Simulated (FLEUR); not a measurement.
**Does RbMnF3 carry moments in FLEUR?**

Aim: find out whether RbMnF3 carries moments when they start parallel, and what they gain.

Main program and level: FLEUR MaX-R8.1; PBE; all-electron FLAPW, Dirac cores, scalar-relativistic bands.

## 1. The starting structure

Symmetry: Pm-3m, No. 221, cubic system. The conventional cell has a = 4.232 Å, b = 4.232 Å, c = 4.232 Å, α = 90.00°, β = 90.00°, γ = 90.00°. Nearest to Rb lie 12 F at 2.99 Å. Nearest to Mn lie 6 F at 2.12 Å. F has 2 Mn at 2.12 Å and 4 Rb at 2.99 Å nearest. Farther neighbours and most contacts between anions are not listed.

Coordinates:

```cif
data_structure
_symmetry_space_group_name_H-M 'Pm-3m'
_symmetry_Int_Tables_number 221
_cell_length_a 4.2325
_cell_length_b 4.2325
_cell_length_c 4.2325
_cell_angle_alpha 90.000
_cell_angle_beta 90.000
_cell_angle_gamma 90.000
_cell_volume 75.82
loop_
_atom_site_label
_atom_site_type_symbol
_atom_site_symmetry_multiplicity
_atom_site_Wyckoff_symbol
_atom_site_fract_x
_atom_site_fract_y
_atom_site_fract_z
_atom_site_occupancy
Rb1 Rb 1 a 0.00000 0.00000 0.00000 1
Mn1 Mn 1 b 0.50000 0.50000 0.50000 1
F1 F 3 c 0.50000 0.00000 0.50000 1
```

The cell comes from a database of computed structures and need not be the stable phase.

## 2. Run 1 (ferro +)

The parallel start comes first: it shows whether parallel moments hold.

inpgen writes inp.xml from crystal.txt; cutoffs, mixing, functional, smearing and local orbitals are then set in the file. The k list default-1 (kpts.xml, not shown) is a Γ-centred 6×6×6 mesh; where the ranks do not divide the number of points, some are split in two of half the weight.

Input file inp.xml:

```
<?xml version="1.0" encoding="UTF-8" standalone="no"?>
<fleurInput fleurInputVersion="0.39">
   <comment>
      RbMnF3
   </comment>
   <calculationSetup>
      <cutoffs Kmax="4.26" Gmax="12.8" GmaxXC="12.8" numbands="0"/>
      <scfLoop itmax="90" minDistance="0.00002" maxIterBroyd="15" imix="Anderson" alpha="0.05" precondParam="0.0" spinf="2.0" sdNocoIR="T"/>
      <coreElectrons ctail="T" frcor="F" kcrel="0" coretail_lmax="0"/>
      <xcFunctional name="pbe" relativisticCorrections="F"/>
      <magnetism jspins="2"/>
      <soc l_soc="F" theta="0.0" phi="0.0" spav="F"/>
      <expertModes spex="0" secvar="F"/>
      <geometryOptimization l_f="F" forcealpha="1.0" forcemix="BFGS" epsdisp="0.00001" epsforce="0.00001"/>
      <ldaU l_linMix="F" mixParam="0.05" spinf="1.0"/>
   </calculationSetup>
   <cell>
      <bzIntegration valenceElectrons="45.0" mode="hist" fermiSmearingEnergy="0.00293995">
         <kPointListSelection listName="default-1"/>
         <xi:include xmlns:xi="http://www.w3.org/2001/XInclude" href="kpts.xml"> </xi:include>
      </bzIntegration>
      <xi:include xmlns:xi="http://www.w3.org/2001/XInclude" href="sym.xml"> </xi:include>
      <bulkLattice scale="1.0">
         <bravaisMatrix>
            <row-1>    7.9982131745996679     0.0000000000000000     0.0000000000000000</row-1>
            <row-2>    0.0000000000000000     7.9982131745996679     0.0000000000000000</row-2>
            <row-3>    0.0000000000000000     0.0000000000000000     7.9982131745996679</row-3>
         </bravaisMatrix>
      </bulkLattice>
   </cell>
   <atomSpecies>
      <species name="Rubidium (Rb)" element="Rb" atomicNumber="37">
         <mtSphere radius="2.8" gridPoints="925" logIncrement="0.014"/>
         <atomicCutoffs lmax="10" lnonsphr="8"/>
         <electronConfig flipSpins="F">
            <coreConfig>(1s1/2) (2s1/2) (2p1/2) (2p3/2) (3s1/2) (3p1/2) (3p3/2) (3d3/2) (3d5/2)</coreConfig>
            <valenceConfig>(4s1/2) (4p1/2) (4p3/2) (5s1/2)</valenceConfig>
            <stateOccupation state="(5s1/2)" spinUp="0.500000" spinDown="0.500000"/>
         </electronConfig>
         <energyParameters s="5" p="5" d="4" f="4"/>
         <lo type="SCLO" l="0" n="4" eDeriv="0"/>
         <lo type="SCLO" l="1" n="4" eDeriv="0"/>
      </species>
      <species name="Manganese 4.501" element="Mn" atomicNumber="25">
         <mtSphere radius="2.49" gridPoints="823" logIncrement="0.015"/>
         <atomicCutoffs lmax="10" lnonsphr="8"/>
         <electronConfig flipSpins="F">
            <coreConfig>(1s1/2) (2s1/2) (2p1/2) (2p3/2)</coreConfig>
            <valenceConfig>(3s1/2) (3p1/2) (3p3/2) (4s1/2) (3d3/2) (3d5/2)</valenceConfig>
            <stateOccupation state="(3d3/2)" spinUp="1.7505" spinDown="0.2495"/>
            <stateOccupation state="(3d5/2)" spinUp="3.0" spinDown="0.0"/>
         </electronConfig>
         <energyParameters s="4" p="4" d="3" f="4"/>
         <lo type="SCLO" l="0" n="3" eDeriv="0"/>
         <lo type="SCLO" l="1" n="3" eDeriv="0"/>
      </species>
      <species name="Fluorine (F)" element="F" atomicNumber="9">
         <mtSphere radius="1.41" gridPoints="467" logIncrement="0.023"/>
         <atomicCutoffs lmax="6" lnonsphr="4"/>
         <electronConfig flipSpins="F">
            <coreConfig>(1s1/2)</coreConfig>
            <valenceConfig>(2s1/2) (2p1/2) (2p3/2)</valenceConfig>
            <stateOccupation state="(2p1/2)" spinUp="0.833333" spinDown="0.833333"/>
            <stateOccupation state="(2p3/2)" spinUp="1.666667" spinDown="1.666667"/>
         </electronConfig>
         <energyParameters s="2" p="2" d="3" f="4"/>
      </species>
   </atomSpecies>
   <atomGroups>
      <atomGroup species="Rubidium (Rb)">
         <relPos label="                   1">.0000000000 .0000000000 .0000000000</relPos>
         <force calculate="T" relaxXYZ="TTT"/>
      </atomGroup>
      <atomGroup species="Manganese 4.501">
         <relPos label="                   2">1.000/2.000 1.000/2.000 1.000/2.000</relPos>
         <force calculate="T" relaxXYZ="TTT"/>
      </atomGroup>
      <atomGroup species="Fluorine (F)">
         <relPos label="                   3">1.000/2.000 .0000000000 1.000/2.000</relPos>
         <relPos label="                   4">1.000/2.000 1.000/2.000 .0000000000</relPos>
         <relPos label="                   5">.0000000000 1.000/2.000 1.000/2.000</relPos>
         <force calculate="T" relaxXYZ="TTT"/>
      </atomGroup>
   </atomGroups>
   <output dos="F" band="F" slice="F">
      <bandDOS minEnergy="-.5*Htr" maxEnergy="0.5*Htr" sigma="0.015" storeEVData="T"/>
      <plotting iplot="0" polar="F">
         <plot TwoD="T" vec1="  1.0  0.0  0.0" vec2="  0.0  1.0  0.0" vec3="  0.0  0.0  1.0" zero="  0.0  0.0  0.0" file="plot"/>
      </plotting>
      <moessbauerParams electricFieldGradient="F" isomerShift="F" coreHyperfine="F" valenceHyperfine="F"/>
   </output>
</fleurInput>
```

Input file crystal.txt:

```
RbMnF3
&input film=F cartesian=F /
4.23247214000  0.00000000000  0.00000000000
0.00000000000  4.23247214000  0.00000000000
0.00000000000  0.00000000000  4.23247214000
1.8897261246
1.0 1.0 1.0

5
37 0.00000000000  0.00000000000  0.00000000000
25 0.50000000000  0.50000000000  0.50000000000 : 4.501
9 0.50000000000  0.00000000000  0.50000000000
9 0.50000000000  0.50000000000  0.00000000000
9 0.00000000000  0.50000000000  0.50000000000

&kpt div1=6 div2=6 div3=6 gamma=T /
```

Launch:

```
$ OMP_NUM_THREADS=1 inpgen -f crystal.txt > inpgen.log  # inp.xml is then edited as shown
$ OMP_NUM_THREADS=1 mpirun -n 4 fleur_MPI > fleur.log
```

Output:

```text
Welcome to FLEUR        (www.flapw.de)
      MaX-Release 8.1          (www.max-centre.eu)

 ========== k-point set info ==========
 Selected k-point list: default-1
 k-point list type: mesh
 6 x 6 x 6
 Number of k points: 20

 ------------Calculation Setup---------------------------
 Number of MPI-tasks      :            4
 Number of PE/node        :            4
 Number of OMP-threads    :            1
 k-points in parallel     :            4
 pe's per k-point         :            1
 No of k-point loops      :            5
 Eigenvalue solver        :       lapack
 Number of basis functions:          721
 Approximate size of matrices (H+S) per k-point:         0.008 GB
 --------------------------------------------------------
 Iteration:     1   Distance:      13.17660944 me/bohr^3
 Iteration:     2   Distance:      11.47564968 me/bohr^3
 Iteration:     3   Distance:       5.93628116 me/bohr^3
 Iteration:     4   Distance:       4.95359817 me/bohr^3
 Iteration:     5   Distance:       2.19247286 me/bohr^3
 Iteration:     6   Distance:       0.51460670 me/bohr^3
 Iteration:     7   Distance:       0.70261504 me/bohr^3
 Iteration:     8   Distance:       0.14838532 me/bohr^3
 Iteration:     9   Distance:       0.10560217 me/bohr^3
 Iteration:    10   Distance:       0.03120604 me/bohr^3
 Iteration:    11   Distance:       0.01823607 me/bohr^3
 Iteration:    12   Distance:       0.00789598 me/bohr^3
 Iteration:    13   Distance:       0.00160186 me/bohr^3
 Iteration:    14   Distance:       0.00116793 me/bohr^3
 Iteration:    15   Distance:       0.00012806 me/bohr^3
 Iteration:    16   Distance:       0.00011391 me/bohr^3
 Iteration:    17   Distance:       0.00007071 me/bohr^3
 Iteration:    18   Distance:       0.00001323 me/bohr^3

 ********************************************************************
 Run finished successfully
 Stop message:
   all done
 ********************************************************************

--- out.xml (last complete iteration) ---
<iteration numberForCurrentRun="   18" overallNumber="   18">
         [... left out ...]
         <bandgap value="1.6713969492" units="eV"/>
         <sumValenceSingleParticleEnergies value="-19.3316133899" units="Htr"/>
         <FermiEnergy value="0.2407184114" units="Htr"/>
         <valenceDensity>
            <mtCharges spin="1">
               <mtCharge atomType="1" total="3.8338634" s="0.9910785" p="2.8091908" d="0.0260582" f="0.0055252"/>
               <mtCharge atomType="2" total="9.2117552" s="1.1273358" p="3.1553903" d="4.8616269" f="0.0439145"/>
               <mtCharge atomType="3" total="2.8757234" s="0.8148578" p="2.0586573" d="0.0019012" f="0.0002544"/>
            </mtCharges>
            <mtCharges spin="2">
               <mtCharge atomType="1" total="3.8328491" s="0.9913517" p="2.8086700" d="0.0256517" f="0.0053184"/>
               <mtCharge atomType="2" total="4.5590355" s="1.0963315" p="3.1294907" d="0.2666341" f="0.0428780"/>
               <mtCharge atomType="3" total="2.8095552" s="0.8082233" p="2.0010034" d="0.0002466" f="0.0000658"/>
            </mtCharges>
            <spinDependentCharge spin="1" total="25.0000000" interstitial="3.3272112" mtSpheres="21.6727888"/>
            <spinDependentCharge spin="2" total="20.0000000" interstitial="3.1794499" mtSpheres="16.8205501"/>
            <totalCharge value="45.0000000000"/>
         </valenceDensity>
         [... left out ...]
         <allElectronCharges>
            <spinDependentCharge spin="1" total="47.0000000" interstitial="3.3272262" mtSpheres="43.6727738"/>
            <spinDependentCharge spin="2" total="42.0000000" interstitial="3.1794648" mtSpheres="38.8205351"/>
            <totalCharge value="88.9999999882"/>
         </allElectronCharges>
         <magneticMomentsInMTSpheres units="muBohr">
            <globalMagMoment atomType="1" vec="0.00000   0.00000   0.00101"/>
            <localMagMoment atomType="1" vec="0.00000   0.00000   0.00101"/>
            <globalMagMoment atomType="2" vec="0.00000   0.00000   4.65272"/>
            <localMagMoment atomType="2" vec="0.00000   0.00000   4.65272"/>
            <globalMagMoment atomType="3" vec="0.00000   0.00000   0.06617"/>
            <localMagMoment atomType="3" vec="0.00000   0.00000   0.06617"/>
         </magneticMomentsInMTSpheres>
         <moessbauerParams unitsHFF="kG" unitsIS="e/bohr^3" unitsEFG="Htr/bohr^2">
         </moessbauerParams>
         <totalEnergy value="    -4439.9766713640" units="Htr">
            <sumOfEigenvalues value="    -2565.6613434331">
               <coreElectrons value="-2546.3297300432"/>
               <valenceElectrons value="-19.3316133899"/>
            </sumOfEigenvalues>
            <densityCoulombPotentialIntegral value="-6864.8309215936"/>
            <densityEffectivePotentialIntegral value="-7104.4753787575"/>
            <chargeDenXCDenIntegral value="-184.5829969250"/>
            <FockExchangeEnergyValence value="0.0000000000"/>
            <FockExchangeEnergyCore value="0.0000000000"/>
            <atomTypeDependentContributions atomType="1">
               <electronNucleiInteractionDifferentMTs value="3593.8330638232"/>
               <MadelungTerm value="-13.5271580029"/>
            </atomTypeDependentContributions>
            <atomTypeDependentContributions atomType="2">
               <electronNucleiInteractionDifferentMTs value="1380.7684473031"/>
               <MadelungTerm value="-8.8964763853"/>
            </atomTypeDependentContributions>
            <atomTypeDependentContributions atomType="3">
               <electronNucleiInteractionDifferentMTs value="349.7624837195"/>
               <MadelungTerm value="-15.0046197327"/>
            </atomTypeDependentContributions>
            <tkbTimesEntropy value="0.0000000000"/>
            <freeEnergy value="-4439.9766713640"/>
            <extrapolationTo0K value="-4439.9766713640"/>
         </totalEnergy>
         <densityConvergence units="me/bohr^3">
            <chargeDensity spin="1" distance="0.0000092594"/>
            <chargeDensity spin="2" distance="0.0000084229"/>
            <overallChargeDensity distance="0.0000132284"/>
            <spinDensity distance="0.0000117632"/>
         </densityConvergence>
      </iteration>
```

Wall time 76 s (4 MPI ranks of Arm Neoverse N1, shared host); peak memory 0.31 GiB.

Spin moment in the muffin-tin sphere by atom:

```
atom  spin moment in the muffin-tin sphere (μB)
 Rb1                                       0.00
 Mn2                                       4.65
  F3                                       0.07
  F4                                       0.07
  F5                                       0.07
```

Numbers from this step:

```yaml
free_energy: -120817.9201 eV
program_s_band_gap_on_this_mesh_in_a_metal_only_a_level_spacing: 1.671 eV
magnetization: 5 μB
final_state: ferromagnetic
```

After 18 cycles the largest moment stands at 4.65 μB.

## 3. Order 2, typed as no spin polarisation

Without spin polarisation no moment can form, so the difference from the other runs is what forming moments gains.

inp.xml, as its differences from that of step 2:

```diff
@@ -10,3 +10,3 @@
       <xcFunctional name="pbe" relativisticCorrections="F"/>
-      <magnetism jspins="2"/>
+      <magnetism jspins="1"/>
       <soc l_soc="F" theta="0.0" phi="0.0" spav="F"/>
@@ -43,3 +43,3 @@
       </species>
-      <species name="Manganese 4.501" element="Mn" atomicNumber="25">
+      <species name="Manganese (Mn)" element="Mn" atomicNumber="25">
          <mtSphere radius="2.49" gridPoints="823" logIncrement="0.015"/>
@@ -49,4 +49,4 @@
             <valenceConfig>(3s1/2) (3p1/2) (3p3/2) (4s1/2) (3d3/2) (3d5/2)</valenceConfig>
-            <stateOccupation state="(3d3/2)" spinUp="1.7505" spinDown="0.2495"/>
-            <stateOccupation state="(3d5/2)" spinUp="3.0" spinDown="0.0"/>
+            <stateOccupation state="(3d3/2)" spinUp="1.000000" spinDown="1.000000"/>
+            <stateOccupation state="(3d5/2)" spinUp="1.500000" spinDown="1.500000"/>
          </electronConfig>
@@ -73,3 +73,3 @@
       </atomGroup>
-      <atomGroup species="Manganese 4.501">
+      <atomGroup species="Manganese (Mn)">
          <relPos label="                   2">1.000/2.000 1.000/2.000 1.000/2.000</relPos>
```

crystal.txt, as its differences from that of step 2:

```diff
@@ -10,3 +10,3 @@
 37 0.00000000000  0.00000000000  0.00000000000
-25 0.50000000000  0.50000000000  0.50000000000 : 4.501
+25 0.50000000000  0.50000000000  0.50000000000
 9 0.50000000000  0.00000000000  0.50000000000
```

Output:

```text
[banner, memory and clock lines left out]
Welcome to FLEUR        (www.flapw.de)
      MaX-Release 8.1          (www.max-centre.eu)

 ========== k-point set info ==========
 Selected k-point list: default-1
 k-point list type: mesh
 6 x 6 x 6
 Number of k points: 20

 ------------Calculation Setup---------------------------
 Number of PE/node        :            4
 Number of OMP-threads    :            1
 k-points in parallel     :            4
 pe's per k-point         :            1
 No of k-point loops      :            5
 Eigenvalue solver        :       lapack
 Number of basis functions:          721
 Approximate size of matrices (H+S) per k-point:         0.008 GB
 Iteration:     1   Distance:      24.49354905 me/bohr^3
 Iteration:     2   Distance:      22.79615017 me/bohr^3
 Iteration:     3   Distance:      12.91208006 me/bohr^3
 Iteration:     4   Distance:      10.95975231 me/bohr^3
 Iteration:     5   Distance:       7.07101762 me/bohr^3
 Iteration:     6   Distance:       2.33339266 me/bohr^3
 Iteration:     7   Distance:       0.98490398 me/bohr^3
 Iteration:     8   Distance:       0.29633843 me/bohr^3
 Iteration:     9   Distance:       0.17028003 me/bohr^3
 Iteration:    10   Distance:       0.09469899 me/bohr^3
 Iteration:    11   Distance:       0.03475682 me/bohr^3
 Iteration:    12   Distance:       0.01836858 me/bohr^3
 Iteration:    13   Distance:       0.01026601 me/bohr^3
 Iteration:    14   Distance:       0.00089777 me/bohr^3
 Iteration:    15   Distance:       0.00090374 me/bohr^3
 Iteration:    16   Distance:       0.00079709 me/bohr^3
 Iteration:    17   Distance:       0.00045572 me/bohr^3
 Iteration:    18   Distance:       0.00023602 me/bohr^3
 Iteration:    19   Distance:       0.00003646 me/bohr^3
 Iteration:    20   Distance:       0.00001364 me/bohr^3

 ********************************************************************
 Run finished successfully
 Stop message:
   all done
 ********************************************************************

--- out.xml (last complete iteration) ---
<iteration numberForCurrentRun="   20" overallNumber="   20">
         [... left out ...]
         <bandgap value="0.0026903746" units="eV"/>
         <sumValenceSingleParticleEnergies value="-19.4653599868" units="Htr"/>
         <FermiEnergy value="0.2332861196" units="Htr"/>
         <valenceDensity>
            <mtCharges spin="1">
               <mtCharge atomType="1" total="7.6636637" s="1.9813917" p="5.6166882" d="0.0506951" f="0.0109398"/>
               <mtCharge atomType="2" total="13.8465980" s="2.2050441" p="6.2681908" d="5.2430407" f="0.0846530"/>
               <mtCharge atomType="3" total="5.6635669" s="1.6205527" p="4.0402600" d="0.0023529" f="0.0003276"/>
            </mtCharges>
            <spinDependentCharge spin="1" total="45.0000000" interstitial="6.4990375" mtSpheres="38.5009625"/>
            <totalCharge value="45.0000000000"/>
         </valenceDensity>
         [... left out ...]
         <totalEnergy value="    -4439.8644962300" units="Htr">
            <sumOfEigenvalues value="    -2566.2485760702">
               <coreElectrons value="-2546.7832160834"/>
               <valenceElectrons value="-19.4653599868"/>
            </sumOfEigenvalues>
            <densityCoulombPotentialIntegral value="-6865.1477397220"/>
            <densityEffectivePotentialIntegral value="-7104.4471108976"/>
            <chargeDenXCDenIntegral value="-184.3303951305"/>
            <FockExchangeEnergyValence value="0.0000000000"/>
            <FockExchangeEnergyCore value="0.0000000000"/>
         [... left out ...]
            <tkbTimesEntropy value="0.0061905654"/>
            <freeEnergy value="-4439.8706867955"/>
            <extrapolationTo0K value="-4439.8675915127"/>
         </totalEnergy>
         <densityConvergence units="me/bohr^3">
            <chargeDensity spin="1" distance="0.0000136402"/>
         </densityConvergence>
      </iteration>
```

Wall time 48 s (4 MPI ranks); peak memory 0.26 GiB; 3.2 min of CPU time.

This step gave:

| Item | Value |
| --- | --- |
| free energy | -120815.0361 eV |
| program's band gap on this mesh (in a metal only a level spacing) | 0.002690 eV |
| final state | non-magnetic (no spin polarisation) |

It lies 2884 meV a seeded atom over the first start.

(Continued in part 2 of 2.)

[Logs and program files are shortened in this print: banners, set-up blocks, solver, clock and traceback lines can be left out without a mark of their own.]

[Logs are printed without paths, hosts, clocks, repeated set-up lines and the standing remarks that a program may print on its own settings, such as how far it seeks lower states.]

[Hosts, paths, dates, database ids (printed as entryN), source tags and the programs' standing remarks are cut or masked in the printed files.]

[Where a cell is said to come from a database of computed structures, the database is the Materials Project.]
